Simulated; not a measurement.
# Sr2TaGaO6 (I4/m): a sound gap and some common mistakes, part 2 of 2

Aim: a reference run on Sr2TaGaO6 (I4/m), then inputs with one mistake each.

DFT, r2SCAN, plane waves, PAW; PAW set soft_1.

So far. Step 2 (The sound run: r2SCAN bands): The gap is direct, at Γ.

## Step 5: Faulty input 3

input.yaml

```yaml
crystal:
  lattice:
    - [-2.787695, 2.787695, 3.94745]
    - [2.787695, -2.787695, 3.94745]
    - [2.787695, 2.787695, -3.94745]
  atoms:
    - { symbol: Sr, position: [0.75, 0.25, 0.5] }
    - { symbol: Sr, position: [0.25, 0.75, 0.5] }
    - { symbol: Ta, position: [0.5, 0.5, 0.0] }
    - { symbol: Ga, position: [0.0, 0.0, 0.0] }
    - { symbol: O, position: [0.2499, 0.2499, 0.0] }
    - { symbol: O, position: [0.7501, 0.7501, 0.0] }
    - { symbol: O, position: [0.2327, 0.2671, 0.4998] }
    - { symbol: O, position: [0.2671, 0.7673, 0.0344] }
    - { symbol: O, position: [0.7673, 0.7329, 0.5002] }
    - { symbol: O, position: [0.7329, 0.2327, 0.9656] }
kpoints:
  mp_grid: { grid: [1, 1, 1] }
hamiltonian:
  xc: r2scan
  pseudopotentials: { kind: paw, paw: { folder: soft_1 } }
scf:
  occupations: { method: fermi_dirac, width: 0.02 }
  n_extra_bands: 7
output:
  eigenvalues: true
  forces: true
  stress: true
```

Run with:

```
$ dft run input.yaml --threads 24 --pin off --max-ram 82944MiB --backend cuda --events-out ev --progress --plain --runs-dir out --devices 1 --max-vram 78GiB
```

Numbers of over 12 decimals in the logs are rounded to 6 here.

Log:

```text
[...]
GPUs: using 1 of 1 available (devices: 1).
[...]
GPU FFT provider: cuFFT
GPU libraries: cuBLAS 13.8.1, cuFFT 12.4.0, cuSOLVER 12.3.2
[...]
Crystal: 10 atoms, lattice volume = 122.706 Å³
Basis set: ecut = 500 eV, 3119 PW (Γ), exchange–correlation on 180×180×180 points (64 copies of the dense FFT grid, shifted against one another)
Bands: 48, of which v1, the nominal top of the filled ones, is band 41 counted from 1 (40 counted from 0)
Symmetry: 8 space group operations
[...]
k-points: 1
[...]
GPU buffer pool allocated for 91125 grid points (all kernels)
[...]
SCF iter   1: F=—  HF=-24263.534367 eV  |F-HF|=—  |Δ(HF+E_count)|=         —  Δρ=8.35e-2  dr2=6.26e0  dr2_τ=1.08e0  ethr=3.10e-3  ⟨swp⟩=10.0  Hψ=210  notcnv=0
[...]
SCF iter  10: F=-24263.866513 eV  HF=-24263.866513 eV  |F-HF|=1.74e-9  |Δ(HF+E_count)|=   5.32e-8  Δρ=2.51e-6  dr2=7.27e-9  dr2_τ=8.58e-10  ethr=1.22e-10  ⟨swp⟩=3.0  Hψ=188  notcnv=0
SCF 1 converged in 10 iterations: F = -24263.866513 eV  dr2 = 7.27e-9
[...]
SCF converged after 10 iterations
Free energy (F): -24263.866513 eV
[...]
Internal energy: -24263.866513 eV  (E = F + TS)
E sigma→0 (E₀):  -24263.866513 eV
Fermi energy:    12.507494 eV
[...]
--- Forces (eV/Å), atoms counted from 1 ---
  atom   1  Sr     0.00000000     0.00000000     0.00000000
  atom   2  Sr     0.00000000     0.00000000    -0.00000000
  atom   3  Ta     0.00000000     0.00000000     0.00000000
  atom   4  Ga     0.00000000     0.00000000     0.00000000
  atom   5  O      0.00000000    -0.00000000     0.84709712
  atom   6  O      0.00000000    -0.00000000    -0.84709712
  atom   7  O      1.44552628    -0.29457912     0.00000000
  atom   8  O      0.29457912     1.44552628    -0.00000000
  atom   9  O     -1.44552628     0.29457912     0.00000000
  atom  10  O     -0.29457912    -1.44552628     0.00000000
  max |Σ_I F_I| component: 2.22e-16 eV/Å
--- Stress (GPa, compression-positive) ---
       14.655443       0.000001       0.000000
       -0.000001      14.655443       0.000000
       -0.000000       0.000000      13.932296
  P = ⅓ Tr σ = 14.4144 GPa (144.144 kbar)
--- Band table (eV) ---
  k-point 0: bands = [... 37 lower, 9.8159, 10.3005, 10.4060, 10.4060, 14.6117, 14.6117, 14.6357, 15.4777, ... 3 higher]
```

Run time: 1.2 s. Hardware: 1 × NVIDIA GB200 (shared by 2 runs) with 24 threads of Arm Neoverse V2, shared host; peak memory 0.95 GiB.

It printed:

- Fermi energy: 12.51 eV
- pressure: 14.41 GPa
- gap: 4.206 eV
- least direct gap: 4.206 eV

Question: What is wrong here?

The run ended normally, though the input holds a fault or crude settings.

The fault: gap read at the zone centre alone. One k point gives a poor density, and only the levels at Γ. The gap by band count reads 4.21 eV against 4.57 eV.

## Step 6: Faulty input 4

input.yaml, the sections that differ from step 5:

```yaml
kpoints:
  mp_grid: { grid: [6, 6, 6] }
  band_path:
    path:
      - [0.0, 0.0, 0.0]
      - [0.0, 0.0, 0.5]
      - [0.25, 0.25, 0.25]
      - [0.0, 0.5, 0.0]
      - [0.5, 0.5, -0.5]
      - [0.37468013, 0.62531987, -0.37468013]
      - [-0.37468013, 0.37468013, 0.37468013]
      - [-0.24936026, 0.24936026, 0.5]
    npoints: 1
scf:
  occupations: { method: fermi_dirac, width: 0.05 }
  n_extra_bands: 7
  max_iter: 60
total_charge: -1
# crystal, hamiltonian, output: as in step 5
```

Log:

```text
[...]
GPUs: using 1 of 1 available (devices: 1).
[...]
GPU FFT provider: cuFFT
GPU libraries: cuBLAS 13.8.1, cuFFT 12.4.0, cuSOLVER 12.3.2
[...]
Crystal: 10 atoms, lattice volume = 122.706 Å³
Basis set: ecut = 500 eV, 3119 PW (Γ), exchange–correlation on 180×180×180 points (64 copies of the dense FFT grid, shifted against one another)
Bands: 49, of which v1, the nominal top of the filled ones, is band 42 counted from 1 (41 counted from 0)
Symmetry: 8 space group operations
[...]
k-points: 36 of 216
[...]
GPU buffer pool allocated for 91125 grid points (all kernels)
[...]
SCF iter   1: F=—  HF=-24256.800495 eV  |F-HF|=—  |Δ(HF+E_count)|=         —  Δρ=6.19e-2  dr2=3.90e0  dr2_τ=4.35e-1  ethr=3.10e-3  ⟨swp⟩=13.3  Hψ=9797  notcnv=0  defer=1
[...]
SCF iter  11: F=-24257.451232 eV  HF=-24257.451232 eV  |F-HF|=5.63e-9  |Δ(HF+E_count)|=   3.44e-8  Δρ=4.65e-6  dr2=1.75e-8  dr2_τ=3.62e-9  ethr=1.20e-10  ⟨swp⟩=5.0  Hψ=6727  notcnv=0
SCF 1 converged in 11 iterations: F = -24257.451232 eV  dr2 = 1.75e-8
[...]
NSCF: frozen V_eff on 8 k-points
SCF converged after 11 iterations
Free energy (F): -24257.451232 eV
[...]
Internal energy: -24257.399772 eV  (E = F + TS)
E sigma→0 (E₀):  -24257.425502 eV
Entropy (-TS):   -0.051460 eV (-5.146 meV/atom)
Fermi energy:    15.132541 eV
[...]
--- Forces (eV/Å), atoms counted from 1 ---
  atom   1  Sr     0.00000000     0.00000000     0.00000000
  atom   2  Sr    -0.00000000     0.00000000     0.00000000
  atom   3  Ta    -0.00000000     0.00000000     0.00000000
  atom   4  Ga     0.00000000    -0.00000000    -0.00000000
  atom   5  O      0.00000000     0.00000000    -1.43139457
  atom   6  O      0.00000000     0.00000000     1.43139457
  atom   7  O     -0.88972079    -1.06066148     0.00000000
  atom   8  O      1.06066148    -0.88972079     0.00000000
  atom   9  O      0.88972079     1.06066148     0.00000000
  atom  10  O     -1.06066148     0.88972079     0.00000000
  max |Σ_I F_I| component: 3.33e-16 eV/Å
--- Stress (GPa, compression-positive) ---
       -2.210625      -0.000001       0.000000
        0.000001      -2.210625      -0.000000
        0.000000       0.000000      -1.698604
  P = ⅓ Tr σ = -2.0400 GPa (-20.400 kbar)
--- Band table (eV; the first three rows and the last of 36) ---
  k-point 0: bands = [... 38 lower, 9.5994, 9.6859, 9.6859, 14.7839, 14.7839, 14.8160, 15.3656, 15.5437, ... 3 higher]
  k-point 1: bands = [... 38 lower, 9.3720, 9.3983, 9.6711, 14.8537, 15.1091, 15.1214, 15.8060, 16.0046, ... 3 higher]
  k-point 2: bands = [... 38 lower, 8.9200, 8.9307, 9.6363, 15.0150, 15.6568, 15.7603, 16.4713, 16.8057, ... 3 higher]
  k-point 35: bands = [... 38 lower, 8.7875, 8.7875, 9.5907, 15.1211, 15.9349, 16.1085, 16.1085, 17.2389, ... 3 higher]
```

It took 2.5 s on 1 × NVIDIA GB200 (shared by 2 runs) with 24 threads; peak memory 1.2 GiB; 9.7 s of CPU time.

It printed:

| Item | Value |
| --- | --- |
| Fermi energy | 15.13 eV |
| pressure | -2.040 GPa |

**Question.** What is wrong here?

The run ended normally, though the input holds a fault or crude settings.

The fault: a charged cell. The added or removed charge fills or empties states, and the cell is no longer the neutral crystal; it is another system.

## Step 7: Results

| Quantity | Value |
| --- | --- |
| sound run | gap 4.57 eV |
| gap read off a coarse mesh, no band path | converged, gap 4.57 eV |
| too few SCF iterations | not converged |
| gap read at the zone centre alone | converged, gap 4.21 eV |
| a charged cell | converged |

What this shows: 2 of the 4 faulty inputs ran to the end and printed a gap: a normal exit is no proof of a sound input, and warnings, forces and pressure in the log are worth a look. One did no harm to the gap here: gap read off a coarse mesh, no band path.

[Paths, hosts, dates, memory and timing lines, banners, echoed tables and standing remarks are left out of the program output.]

[Logs are printed without paths, hosts, clocks, repeated set-up lines and the standing remarks that a program may print on its own settings, such as how far it seeks lower states.]

[Runs of the session that timed out or met a known fault of the program may be left out.]

[Cells called generated may have been cut or substituted from an entry of the Crystallography Open Database or the Materials Project.]

[Hosts, paths, dates, database ids (printed as entryN), source tags and the programs' standing remarks are cut or masked in the printed files.]
